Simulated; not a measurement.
# H_F (+1) in a 64-atom cell of YF3 (Pnma)

Wanted: the geometry of H_F at charge +1 in YF3 (Pnma), and the states that it brings. We take a cell of 64 host atoms with 1 F taken out and 1 H put in.

Program: an electronic-structure code. Level of theory: plane-wave PAW DFT, PBEsol; relaxation and single points of a defect supercell at fixed charge in a uniform background. Results are calculated unless marked as measured.

## (1) Set-up

The cell holds 64 atoms: 16 Y, 47 F and 1 H. Its edges and angles: a = 9.320 Å, b = 9.320 Å, c = 8.738 Å, α = 90.0°, β = 90.0°, γ = 85.6°. It derives from YF3 (space group Pnma). Nearest the centre at fractional (0.363, 0.387, 0.545): H51 at 0.00 Å, Y37 at 2.28 Å, Y1 at 2.29 Å, Y5 at 2.50 Å, F15 at 2.57 Å, F31 at 2.57 Å, F41 at 2.76 Å, F58 at 2.76 Å. The cell carries charge +1.

As a file:

```xyz
64
Lattice="6.3310 6.8394 0.0000 -6.3310 6.8394 0.0000 0.0000 0.0000 8.7381" Properties=species:S:1:pos:R:3 pbc="T T T"
Y    -2.3368    5.1295    4.1010
Y     3.9943    5.1295    4.1010
Y    -0.8287    1.7098    1.9165
Y    -0.8287    8.5492    1.9165
Y     0.8287    5.1295    2.4525
Y     0.8287   11.9689    2.4525
Y    -3.9943    8.5492    0.2680
Y     2.3368    8.5492    0.2680
F     1.0450    2.9878    1.6515
F     1.0450    9.8272    1.6515
F     2.1205    3.8515    3.8360
F     2.1205   10.6909    3.8360
F    -2.1205    7.2712    0.5330
F     4.2105    7.2712    0.5330
F    -1.0450    6.4075    2.7175
F     5.2860    6.4075    2.7175
F    -3.0192    8.5492    2.5753
F     3.3118    8.5492    2.5753
F    -0.1463    5.1295    0.3908
F    -0.1463   11.9689    0.3908
F     0.1463    1.7098    3.9782
F     0.1463    8.5492    3.9782
F    -3.3118    5.1295    1.7937
F     3.0192    5.1295    1.7937
F    -5.2860    7.2712    1.6515
F     1.0450    7.2712    1.6515
F    -4.2105    6.4075    3.8360
F     2.1205    6.4075    3.8360
F    -2.1205    2.9878    0.5330
F    -2.1205    9.8272    0.5330
F    -1.0450    3.8515    2.7175
F    -1.0450   10.6909    2.7175
Y    -2.3368    5.1295    8.4700
Y     3.9943    5.1295    8.4700
Y    -0.8287    1.7098    6.2855
Y    -0.8287    8.5492    6.2855
Y     0.8287    5.1295    6.8216
Y     0.8287   11.9689    6.8216
Y    -3.9943    8.5492    4.6370
Y     2.3368    8.5492    4.6370
F     1.0450    2.9878    6.0206
F     1.0450    9.8272    6.0206
F     2.1205    3.8515    8.2051
F     2.1205   10.6909    8.2051
F    -2.1205    7.2712    4.9020
F     4.2105    7.2712    4.9020
F    -1.0450    6.4075    7.0865
F     5.2860    6.4075    7.0865
F    -3.0192    8.5492    6.9444
F     3.3118    8.5492    6.9444
H    -0.1463    5.1295    4.7598
F    -0.1463   11.9689    4.7598
F     0.1463    1.7098    8.3472
F     0.1463    8.5492    8.3472
F    -3.3118    5.1295    6.1627
F     3.0192    5.1295    6.1627
F    -5.2860    7.2712    6.0206
F     1.0450    7.2712    6.0206
F    -4.2105    6.4075    8.2051
F     2.1205    6.4075    8.2051
F    -2.1205    2.9878    4.9020
F    -2.1205    9.8272    4.9020
F    -1.0450    3.8515    7.0865
F    -1.0450   10.6909    7.0865
```

Known beforehand: the electronic dielectric constant, (2.82, 2.74, 2.68), and the static one, (10.04, 9.91, 15.72), from a response run on this crystal (DFPT, PBEsol) at that run's own cell.

The cell's shortest repeat is 8.7 Å.

Spin is on, and the cell's moment is fixed at 1 μB.

## (2) Geometry, PBEsol

Each atom starts 0.05 Å or so off its site in a random direction: a symmetric start keeps its symmetry, and would miss off-centre moves and Jahn–Teller distortions. Forces are taken at one point at (¼, ¼, ¼). The cell holds 1 electron fewer than the neutral one, with a uniform background that keeps it neutral on the whole. The electron count is odd, so at least one spin is unpaired; this run locks the moment at 1 μB.

Input file qp1_M1.relax/input.yaml:

```yaml
crystal:
  lattice:
    - [6.33103595, 6.83936158, 0.0]
    - [-6.33103595, 6.83936158, 0.0]
    - [0.0, 0.0, 4.36903083]
  atoms:
    - { symbol: "Y", position: [0.19045052, 0.55954948, 0.93865484] }
    - { symbol: "Y", position: [0.69045052, 0.05954948, 0.93865484] }
    - { symbol: "Y", position: [0.05954948, 0.19045052, 0.43865484] }
    - { symbol: "Y", position: [0.55954948, 0.69045052, 0.43865484] }
    - { symbol: "Y", position: [0.44045052, 0.30954948, 0.56134516] }
    - { symbol: "Y", position: [0.94045052, 0.80954948, 0.56134516] }
    - { symbol: "Y", position: [0.30954948, 0.94045052, 0.06134516] }
    - { symbol: "Y", position: [0.80954948, 0.44045052, 0.06134516] }
    - { symbol: F, position: [0.30095837, 0.13589913, 0.3780092] }
    - { symbol: F, position: [0.80095837, 0.63589913, 0.3780092] }
    - { symbol: F, position: [0.44904163, 0.11410087, 0.8780092] }
    - { symbol: F, position: [0.94904163, 0.61410087, 0.8780092] }
    - { symbol: F, position: [0.36410087, 0.69904163, 0.1219908] }
    - { symbol: F, position: [0.86410087, 0.19904163, 0.1219908] }
    - { symbol: F, position: [0.38589913, 0.55095837, 0.6219908] }
    - { symbol: F, position: [0.88589913, 0.05095837, 0.6219908] }
    - { symbol: F, position: [0.38655222, 0.86344778, 0.58945129] }
    - { symbol: F, position: [0.88655222, 0.36344778, 0.58945129] }
    - { symbol: F, position: [0.36344778, 0.38655222, 0.08945129] }
    - { symbol: F, position: [0.86344778, 0.88655222, 0.08945129] }
    - { symbol: F, position: [0.13655222, 0.11344778, 0.91054871] }
    - { symbol: F, position: [0.63655222, 0.61344778, 0.91054871] }
    - { symbol: F, position: [0.11344778, 0.63655222, 0.41054871] }
    - { symbol: F, position: [0.61344778, 0.13655222, 0.41054871] }
    - { symbol: F, position: [0.11410087, 0.94904163, 0.3780092] }
    - { symbol: F, position: [0.61410087, 0.44904163, 0.3780092] }
    - { symbol: F, position: [0.13589913, 0.80095837, 0.8780092] }
    - { symbol: F, position: [0.63589913, 0.30095837, 0.8780092] }
    - { symbol: F, position: [0.05095837, 0.38589913, 0.1219908] }
    - { symbol: F, position: [0.55095837, 0.88589913, 0.1219908] }
    - { symbol: F, position: [0.19904163, 0.36410087, 0.6219908] }
    - { symbol: F, position: [0.69904163, 0.86410087, 0.6219908] }
  supercell: [1, 1, 2]
  defects: [{ substitution: { at: 50, symbol: H } }]
total_charge: 1
basis:
  ecutwfc: 420
  xc_grid: 2
hamiltonian:
  xc: pbesol
kpoints:
  mp_grid: { grid: [1, 1, 1], shift: [0.25, 0.25, 0.25] }
magnetization:
  spin_polarized: true
  initial_magnetization: 1
  spin_locking: { lock_magnetization: hard }
scf:
  occupations: { method: fixed }
  max_iter: 100
output:
  forces: true
  charged_corrections: { epsilon: [2.82, 2.74, 2.68], static_epsilon: [10.04, 9.91, 15.72] }
relax:
  f_tol: 0.02
  max_steps: 80
  random_displacement: { amplitude: 0.05, seed: 4978 }
checkpoint:
  write: "../qp1_M1.relax.run"
  compress: false
  write_wavefunctions: true
  write_every: 100000
```

Started as:

```console
$ dft run input.yaml --threads 4 --pin off --max-ram 7536MiB --backend cpu --events-out ev --progress --plain --runs-dir out
```

Numbers of over 12 decimals in the logs are rounded to 6 here.

The program printed:

```text
[... repeated set-up lines and file paths are left out, and long positions are rounded to six places ...]
Engine: dft, aarch64-unknown-linux-gnu
Pseudopotentials: kind: paw
Pseudopotential: Y, paw, valence charge 11, recommended cutoff 420 eV (normal), Y.paw
Pseudopotential: F, paw, valence charge 7, recommended cutoff 420 eV (normal), F.paw
Pseudopotential: H, paw, valence charge 1, recommended cutoff 420 eV (normal), H.paw
Functional definition: PBEsol
  exchange = pbesol_x
  correlation = pbesol_c
Crystal: 64 atoms, lattice volume = 756.720 Å³
Basis set: ecut = 420 eV, 14795 PW (Γ), exchange–correlation on 128×128×120 points (8 copies of the dense FFT grid, shifted against one another)
Bands: 317, of which v1, the nominal top of the filled ones, is band 253 counted from 1 (252 counted from 0)
Symmetry: 1 space group operations
k-points: 1
Non-local potential: Y, projectors of the file, l = 0: 3, l = 1: 2, l = 2: 2, l = 3: 1
Non-local potential: F, projectors of the file, l = 0: 2, l = 1: 2, l = 2: 1
Non-local potential: H, projectors of the file, l = 0: 2, l = 1: 1
PAW form: soft (Blöchl's): semilocal exchange-correlation on the pseudo side does not see the compensation charge
PAW frozen core: Y, regenerated for the run's functional, and the local potential with it (the file was generated under x = pbe(κ = 0.804, μ = 0.219515), c = pbe(β = 0.066725))
PAW frozen core: F, regenerated for the run's functional, and the local potential with it (the file was generated under x = pbe(κ = 0.804, μ = 0.219515), c = pbe(β = 0.066725))
PAW one-centre angular grid: Y, 590 points (default); XC on 64 Gauss nodes
PAW one-centre angular grid: F, 110 points (default); XC on 64 Gauss nodes
PAW one-centre angular grid: H, 110 points (default); XC on 64 Gauss nodes
Initial density: superposition of atomic densities (chi_scale 0.1, normalization cell, long waves kept (reshape's long-wave potential 0.31 eV rms))
Starting moments: Σ|m| = 1 μB on 64 of 64 sites
Initial wavefunctions: pseudopotential atomic-orbital guess
Functional: x = pbesol(κ = 0.804, μ = 0.123457), c = pbesol(β = 0.046)
SCF iter   1: F=—  HF=-98518.286974 eV  |F-HF|=—  |Δ(HF+E_count)|=         —  Δρ=5.59e-2 (↑5.26e-2 ↓5.59e-2)  dr2=8.92e1  dr2_m=3.86e-1  M=1.000 μB ∫|m|=1.078 μB  β_m=0.30  ethr=3.10e-3  ⟨swp⟩=5.0  Hψ=1803  notcnv=0  defer=122
preconditioner: auto → Resta (q_TF=auto, 2.550 Å⁻¹)  ε∞=4.4  [insulator: Δε(μ)=0.073 eV  Ē_g=16.039 eV  n_scr=218 (ndim 8)  ℏωp=29.4 eV  f_vac=0.000  ε∞_Penn≈4.4]
spin=Collinear: Resta preconditioning applied to the charge; magnetization (m = ρ↑ − ρ↓) channel mixes plain (no charge-response kernel on spin).
SCF iter   2: F=—  HF=-98499.953631 eV  |F-HF|=—  |Δ(HF+E_count)|=    1.83e1  Δρ=2.67e-2 (↑2.24e-2 ↓2.67e-2)  dr2=2.47e1  dr2_m=2.81e-1  M=1.000 μB ∫|m|=1.094 μB  β_m=0.40  ethr=3.10e-3  ⟨swp⟩=3.0  Hψ=1016  notcnv=0  defer=125
SCF iter   3: F=—  HF=-98494.449974 eV  |F-HF|=—  |Δ(HF+E_count)|=    5.50e0  Δρ=2.01e-2 (↑1.17e-2 ↓2.01e-2)  dr2=8.01e0  dr2_m=3.32e-1  M=1.000 μB ∫|m|=1.121 μB  β_m=0.42  ethr=3.10e-3  ⟨swp⟩=3.0  Hψ=1034  notcnv=0  defer=125
SCF iter   4: F=—  HF=-98493.328865 eV  |F-HF|=—  |Δ(HF+E_count)|=    1.12e0  Δρ=1.30e-2 (↑6.08e-3 ↓1.30e-2)  dr2=3.09e0  dr2_m=2.68e-1  M=1.000 μB ∫|m|=1.132 μB  β_m=0.53  ethr=1.59e-3  ⟨swp⟩=2.0  Hψ=734  notcnv=0  defer=125
SCF iter   5: F=—  HF=-98492.931076 eV  |F-HF|=—  |Δ(HF+E_count)|=   3.98e-1  Δρ=5.95e-3 (↑4.39e-3 ↓5.95e-3)  dr2=8.77e-1  dr2_m=7.00e-2  M=1.000 μB ∫|m|=1.087 μB  β_m=0.75  ethr=6.12e-4  ⟨swp⟩=3.5  Hψ=940  notcnv=0  defer=125
SCF iter   6: F=—  HF=-98492.884953 eV  |F-HF|=—  |Δ(HF+E_count)|=   4.61e-2  Δρ=2.96e-3 (↑2.66e-3 ↓2.96e-3)  dr2=1.79e-1  dr2_m=1.15e-3  M=1.000 μB ∫|m|=1.051 μB  β_m=0.69  ethr=1.74e-4  ⟨swp⟩=4.0  Hψ=1027  notcnv=0  defer=125
SCF iter   7: F=—  HF=-98492.860261 eV  |F-HF|=—  |Δ(HF+E_count)|=   2.47e-2  Δρ=1.30e-3 (↑6.94e-4 ↓1.30e-3)  dr2=2.10e-2  dr2_m=1.75e-3  M=1.000 μB ∫|m|=1.050 μB  β_m=0.80  ethr=3.54e-5  ⟨swp⟩=3.0  Hψ=996  notcnv=0  defer=125
SCF iter   8: F=—  HF=-98492.866123 eV  |F-HF|=—  |Δ(HF+E_count)|=   5.86e-3  Δρ=5.84e-4 (↑3.37e-4 ↓5.84e-4)  dr2=4.93e-3  dr2_m=2.97e-4  M=1.000 μB ∫|m|=1.051 μB  β_m=0.79  ethr=4.16e-6  ⟨swp⟩=2.0  Hψ=895  notcnv=0  defer=125
SCF iter   9: F=—  HF=-98492.868118 eV  |F-HF|=—  |Δ(HF+E_count)|=   1.99e-3  Δρ=2.94e-4 (↑1.83e-4 ↓2.94e-4)  dr2=1.29e-3  dr2_m=8.00e-5  M=1.000 μB ∫|m|=1.052 μB  β_m=0.69  ethr=9.77e-7  ⟨swp⟩=2.0  Hψ=1026  notcnv=0  defer=125
SCF iter  10: F=—  HF=-98492.868124 eV  |F-HF|=—  |Δ(HF+E_count)|=   6.72e-6  Δρ=1.01e-4 (↑5.89e-5 ↓1.01e-4)  dr2=9.48e-5  dr2_m=1.86e-5  M=1.000 μB ∫|m|=1.052 μB  β_m=0.84  ethr=2.55e-7  ⟨swp⟩=2.0  Hψ=799  notcnv=0  defer=125
SCF iter  11: F=—  HF=-98492.868181 eV  |F-HF|=—  |Δ(HF+E_count)|=   5.64e-5  Δρ=5.75e-5 (↑4.05e-5 ↓5.75e-5)  dr2=4.53e-5  dr2_m=2.06e-6  M=1.000 μB ∫|m|=1.052 μB  β_m=0.71  ethr=1.88e-8  ⟨swp⟩=2.0  Hψ=986  notcnv=0  defer=125
SCF iter  12: F=—  HF=-98492.868175 eV  |F-HF|=—  |Δ(HF+E_count)|=   5.83e-6  Δρ=3.28e-5 (↑2.16e-5 ↓3.28e-5)  dr2=1.56e-5  dr2_m=7.66e-7  M=1.000 μB ∫|m|=1.052 μB  β_m=0.61  ethr=8.98e-9  ⟨swp⟩=2.0  Hψ=986  notcnv=0  defer=125
SCF iter  13: F=-98492.868176 eV  HF=-98492.868176 eV  |F-HF|=3.11e-7  |Δ(HF+E_count)|=   7.46e-7  Δρ=8.04e-6 (↑7.01e-6 ↓8.04e-6)  dr2=1.34e-6  dr2_m=3.25e-8  M=1.000 μB ∫|m|=1.052 μB  ethr=1.98e-9  ⟨swp⟩=3.0  Hψ=1430  notcnv=0
SCF 1 converged in 13 iterations: F = -98492.868176 eV  dr2 = 1.34e-6
  greatest PAW one-centre occupation: 0.993 electrons in one spin orbital (limit 2), on the Y atom at site 2 (counted from 0), in its partial waves of l = 0
relax step   1: F+E_penalty+E_count = -98492.86817607 eV  Δ(F+E_penalty+E_count) = +0.000e0 eV  max|allowed force component| = 2.705e0 eV/Å  Δτ_max = 0.0000 Å  (13 SCF iters, dr2 threshold 1.00e-5 eV, accepted)
[... the SCF cycles and remarks between the steps are left out from here to the last step ...]
relax step   2: F+E_penalty+E_count = -98494.46064607 eV  Δ(F+E_penalty+E_count) = -1.592e0 eV  max|allowed force component| = 5.922e-1 eV/Å  Δτ_max = 0.1949 Å  (7 SCF iters, dr2 threshold 1.00e-4 eV, accepted)
relax step   3: F+E_penalty+E_count = -98494.68804753 eV  Δ(F+E_penalty+E_count) = -2.274e-1 eV  max|allowed force component| = 3.206e-1 eV/Å  Δτ_max = 0.1133 Å  (6 SCF iters, dr2 threshold 2.19e-5 eV, accepted)
relax step   4: F+E_penalty+E_count = -98494.75765159 eV  Δ(F+E_penalty+E_count) = -6.960e-2 eV  max|allowed force component| = 1.536e-1 eV/Å  Δτ_max = 0.0961 Å  (7 SCF iters, dr2 threshold 6.43e-6 eV, accepted)
relax step   5: F+E_penalty+E_count = -98494.77365805 eV  Δ(F+E_penalty+E_count) = -1.601e-2 eV  max|allowed force component| = 7.231e-2 eV/Å  Δτ_max = 0.0861 Å  (7 SCF iters, dr2 threshold 5.41e-6 eV, accepted)
relax step   6: F+E_penalty+E_count = -98494.79220089 eV  Δ(F+E_penalty+E_count) = -1.854e-2 eV  max|allowed force component| = 8.245e-2 eV/Å  Δτ_max = 0.1985 Å  (8 SCF iters, dr2 threshold 1.16e-6 eV, accepted)
relax step   7: F+E_penalty+E_count = -98494.80669838 eV  Δ(F+E_penalty+E_count) = -1.450e-2 eV  max|allowed force component| = 5.091e-2 eV/Å  Δτ_max = 0.1969 Å  (8 SCF iters, dr2 threshold 1.51e-6 eV, accepted)
relax step   8: F+E_penalty+E_count = -98494.76957033 eV  Δ(F+E_penalty+E_count) = +3.713e-2 eV  max|allowed force component| = 3.402e-1 eV/Å  Δτ_max = 0.1236 Å  (8 SCF iters, dr2 threshold 9.88e-7 eV, rejected (line search))
relax step   9: F+E_penalty+E_count = -98494.81067466 eV  Δ(F+E_penalty+E_count) = -3.976e-3 eV  max|allowed force component| = 3.179e-2 eV/Å  Δτ_max = 0.0610 Å  (9 SCF iters, accepted)
relax step  10: F+E_penalty+E_count = -98494.81068084 eV  Δ(F+E_penalty+E_count) = -6.180e-6 eV  max|allowed force component| = 2.989e-2 eV/Å  Δτ_max = 0.0283 Å  (8 SCF iters, accepted)
relax step  11: F+E_penalty+E_count = -98494.81085620 eV  Δ(F+E_penalty+E_count) = -1.754e-4 eV  max|allowed force component| = 2.403e-2 eV/Å  Δτ_max = 0.0175 Å  (7 SCF iters, accepted)
SCF iter   1: F=—  HF=-98494.809296 eV  |F-HF|=—  |Δ(HF+E_count)|=         —  Δρ=1.01e-4 (↑1.01e-4 ↓8.29e-5)  dr2=5.10e-5  dr2_m=4.47e-5  M=1.000 μB ∫|m|=1.031 μB  β_m=0.30  ethr=8.51e-8  ⟨swp⟩=4.5  Hψ=1238  notcnv=0  defer=124
SCF iter   2: F=—  HF=-98494.810779 eV  |F-HF|=—  |Δ(HF+E_count)|=   1.48e-3  Δρ=7.38e-5 (↑7.38e-5 ↓5.84e-5)  dr2=2.29e-5  dr2_m=2.41e-5  M=1.000 μB ∫|m|=1.031 μB  β_m=0.65  ethr=1.01e-8  ⟨swp⟩=2.0  Hψ=960  notcnv=0  defer=116
SCF iter   3: F=—  HF=-98494.810938 eV  |F-HF|=—  |Δ(HF+E_count)|=   1.59e-4  Δρ=9.62e-6 (↑9.62e-6 ↓7.30e-6)  dr2=9.56e-7  dr2_m=1.71e-7  M=1.000 μB ∫|m|=1.031 μB  β_m=0.66  ethr=4.53e-9  ⟨swp⟩=3.0  Hψ=1037  notcnv=0  defer=120
SCF iter   4: F=—  HF=-98494.810938 eV  |F-HF|=—  |Δ(HF+E_count)|=   4.78e-7  Δρ=3.05e-6 (↑3.05e-6 ↓2.65e-6)  dr2=1.93e-7  dr2_m=8.90e-9  M=1.000 μB ∫|m|=1.031 μB  β_m=0.68  ethr=1.89e-10  ⟨swp⟩=2.0  Hψ=990  notcnv=0  defer=120
SCF iter   5: F=-98494.810938 eV  HF=-98494.810938 eV  |F-HF|=8.44e-9  |Δ(HF+E_count)|=   1.12e-8  Δρ=7.80e-7 (↑7.29e-7 ↓7.80e-7)  dr2=2.25e-8  dr2_m=4.84e-10  M=1.000 μB ∫|m|=1.031 μB  ethr=1.98e-11  ⟨swp⟩=3.0  Hψ=1430  notcnv=0
SCF 12 converged in 5 iterations: F = -98494.810938 eV  dr2 = 2.25e-8
relax step  12: F+E_penalty+E_count = -98494.81093836 eV  Δ(F+E_penalty+E_count) = -8.216e-5 eV  max|allowed force component| = 2.372e-3 eV/Å  Δτ_max = 0.0056 Å  (5 SCF iters, accepted)
NSCF: frozen V_eff on 1 k-points
the band table was solved once a step of the walk had ended and its energy, with any forces and stress, was formed, with the checks that follow a solve (2642 applications of the Hamiltonian). They found nothing against the state; [...]
SCF converged after 5 iterations
Magnetization: 1.0000 μB (253.0000 up, 252.0000 down)
Absolute magnetization: 1.0310 μB (∫|ρ↑−ρ↓|, with the PAW one-centre terms)
Spin contamination: 0.0018 ħ² per cell (⟨S²⟩ above its minimum at these occupations)
Per-site moments (μB) at R_I (Å): [(0.00404299, 0.918393), (8.019509887291265e-5, 0.937839), (0.000275768, 0.935624), [... 61 left out ...]
Free energy (F): -98494.810938 eV
Harris-Foulkes:  -98494.810938 eV  (|F-HF|=8.44e-9)
Internal energy: -98494.810938 eV  (E = F + TS)
E sigma→0 (E₀):  -98494.810938 eV
Fermi energy:    6.236258 (↑ 6.236258, ↓ 5.489252) eV
--- Per-component energies (eV) ---
  E_band       = -2572.910703
  E_kinetic    = 14592.089775
  E_local      = -32707.594737  (includes V_loc(G=0)·N_el)
  E_nonlocal   = 4281.355048
  E_hartree    = 11603.240018
  E_xc         = -6472.992981
  E_vxc        = -7977.282815  (∫ρ·V_xc dr)
  E_paw        = -53477.905696  (= ΣΔE_a)
  E_vpaw       = -3968.054451  (= ΣTr[D̂ρ^β])
  E_aug_tail   = 0.095287  (compensation charges beyond the density's cutoff)
  E_ewald      = -36317.472821
  E_core_change = 4.375168  (= ΣΔE_core)
  E_smearing   = -0.000000  (= −TS)
  E_closure    = -0.000000  (closes the sum)
  E_deformation_potential = 16.864987  (in the stress; not in F)
  Σ components = -98494.810938   (vs F -98494.810938, Δ=0.00e0)
--- Forces (eV/Å), atoms counted from 1 ---
  atom   1  Y     -0.00213408    -0.00133710    -0.00105652
  atom   2  Y     -0.00090783    -0.00035656     0.00103278
  [... 2 atoms left out ...]
  atom   5  Y      0.00036827    -0.00098139    -0.00215469
  [... 5 atoms left out ...]
  atom  11  F     -0.00102903     0.00037281    -0.00031455
  [... 3 atoms left out ...]
  atom  15  F      0.00052581    -0.00129888     0.00164727
  [... 12 atoms left out ...]
  atom  28  F     -0.00045695     0.00092278     0.00017010
  [... 2 atoms left out ...]
  atom  31  F     -0.00010928     0.00035295     0.00098699
  [... 5 atoms left out ...]
  atom  37  Y      0.00190074    -0.00020449     0.00199231
  [... 3 atoms left out ...]
  atom  41  F     -0.00237242     0.00200631    -0.00003263
  [... 9 atoms left out ...]
  atom  51  H      0.00030079    -0.00153199    -0.00024107
  [... 6 atoms left out ...]
  atom  58  F     -0.00052538    -0.00015746    -0.00011801
  [... 6 atoms left out ...]
  max |Σ_I F_I| component: 7.58e-5 eV/Å
--- Charged-cell corrections in eV (Makov–Payne, q = +1.000 e, ε = [10.040, 9.910, 15.720]) ---
  F (periodic)     = -98494.810938  (uncorrected; the corrections below are reported, never added to it)
  E_corr1          = +0.187644  (monopole, q²α_M/2ε̄L, of the cell on which ε is isotropic)
  F Makov-Payne    = -98494.623294  (F + E_corr1; no measured alignment; for a localised charge, not one spread in a band: unchecked)
  no potential alignment in this run, which stands beside a crystal: run the host's input off dft write-host-input, and read the two finished runs by dft place-levels (neither reads a slab, a wire or a sheet, whose cell leaves a vacuum)
--- Band table (eV) ---
  k-point 0 ↑: bands = ["-33.1825", "-33.1556", "-33.0338", "-32.9895", [... 309 left out ...] "15.5160", "15.5372", "15.5647", "15.6010"]
  k-point 0 ↓: bands = ["-33.1773", "-33.1466", "-33.0328", "-32.9894", [... 309 left out ...] "15.5260", "15.5426", "15.5724", "15.6085"]
--- Relaxed structure (12 steps of the walk, 11 accepted, 0 SCFs on fresh bases) ---
  F+E_penalty+E_count = -98494.81093836 eV   max|allowed force component| = 2.372e-3 eV/Å
  atoms:
    - { symbol: Y, position: [0.180540, 0.571321, 0.460513] }
    - { symbol: Y, position: [0.689650, 0.061554, 0.472845] }
    [... 2 atoms left out ...]
    - { symbol: Y, position: [0.449786, 0.302449, 0.261551] }
    [... 5 atoms left out ...]
    - { symbol: F, position: [0.446381, 0.121376, 0.437422] }
    [... 3 atoms left out ...]
    - { symbol: F, position: [0.393358, 0.536180, 0.330214] }
    [... 12 atoms left out ...]
    - { symbol: F, position: [0.629779, 0.303765, 0.437559] }
    [... 2 atoms left out ...]
    - { symbol: F, position: [0.212782, 0.358524, 0.326845] }
    [... 5 atoms left out ...]
    - { symbol: Y, position: [0.445606, 0.307627, 0.800219] }
    [... 3 atoms left out ...]
    - { symbol: F, position: [0.306558, 0.145678, 0.685944] }
    [... 9 atoms left out ...]
    - { symbol: H, position: [0.325638, 0.327842, 0.542036] }
    [... 6 atoms left out ...]
    - { symbol: F, position: [0.604748, 0.444885, 0.684793] }
    [... 6 atoms left out ...]
```

Run time: 5.3 min. Hardware: 4 threads of Arm Neoverse V1, shared host; peak memory 2.7 GiB; 21 min of CPU time.

(Part 1 of 2 ends here.)

[Logs are printed without paths, hosts, clocks, repeated set-up lines and the standing remarks that a program may print on its own settings, such as how far it seeks lower states.]

[Hosts, paths, dates, database ids (printed as entryN), source tags and the programs' standing remarks are cut or masked in the printed files.]

[A defect's name tells the site on which it was built; relaxed atoms can leave that site.]

[For some hosts the program warned that the k-mesh of the response run may be too coarse for force constants and the static dielectric constant; such warnings are not shown here.]
